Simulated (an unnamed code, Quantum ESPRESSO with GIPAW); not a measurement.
# LaF3: which site gives which 19F line?

The values are calculated: DFT, PBE, plane-wave PAW (pslibrary 1.0.0 recipes), scalar-relativistic, GIPAW shieldings (Quantum ESPRESSO with GIPAW, a patched development version). Shieldings are without the macroscopic shape term, which is common to all sites.

```
La F
1.0
    -1.88450    1.88450    3.28800
     1.88450   -1.88450    3.28800
     1.88450    1.88450   -3.28800
La F
1 3
Cartesian
  0.0000 0.0000 0.0000
  0.0000 0.0000 3.2880
  0.0000 1.8845 1.6440
  1.8845 0.0000 1.6440
```

The cell is an entry of the Crystallography Open Database; it need not be the form that is stable at ambient conditions.

The F sites:

| site | atom no. | atoms in cell | site symmetry | surroundings | bonds (Å) |
| --- | --- | --- | --- | --- | --- |
| F(1) | 2 | 1 | 4/mmm | bound to La4 | 2.665 |
| F(2) | 3 | 2 | -4m2 | bound to La4 | 2.501 |

The lines to be assigned:

| line | σ_iso (ppm) | relative area | span (ppm) | skew |
| --- | --- | --- | --- | --- |
| A | 80.8 | 1 | 122.9 | -1.00 |
| B | 47.2 | 2 | 115.1 | 1.00 |

Simulated spectrum: 19F MAS at 25 kHz, 20 T (801.6 MHz), lines broadened by 2 ppm; the axis counts ppm from the isotropic position of the most shielded site, as −Δσ; rigid lattice, with dipolar and J couplings left out. Lines over 1.5 % of the strongest (ppm: area): 95.9: 0.08, 93.6: 0.02, 64.8: 0.72, 62.4: 0.13, 33.6: 1.00, 31.2: 0.16, 2.4: 0.32, 0.0: 0.45, -28.8: 0.23, -31.2: 0.39, -60.0: 0.04, -62.4: 0.05.

Assign each line to a crystallographic site.

By the calculation: A is F(1) (bound to La4); B is F(2) (bound to La4). The areas settle A and B, whose multiplicities are unique.

Wall times in the study that this comes from, which may hold more runs than are used here (PBE, LaF3, 4 atoms, k-mesh 6×6×6, cutoff 85 Ry), all on 2 MPI ranks of AMD EPYC 9R45 (Zen 5), shared host:

| program | run | wall time |
| --- | --- | --- |
| Quantum ESPRESSO's pw.x | SCF | 39 s |
| Quantum ESPRESSO's gipaw.x | NMR shieldings | 4.6 min |

Each time is that of one step. Some steps read the files of earlier runs, which need not all be listed here.

[Banner, clock, file and message-heading lines were taken out of the pw.x and gipaw.x logs.]

[Logs are printed without paths, hosts, clocks, repeated set-up lines and the standing remarks that a program may print on its own settings, such as how far it seeks lower states.]

[Hosts, paths, dates, database ids (printed as entryN), source tags and the programs' standing remarks are cut or masked in the printed files.]

[This study's Quantum ESPRESSO runs used a patched development version (8.0dev).]
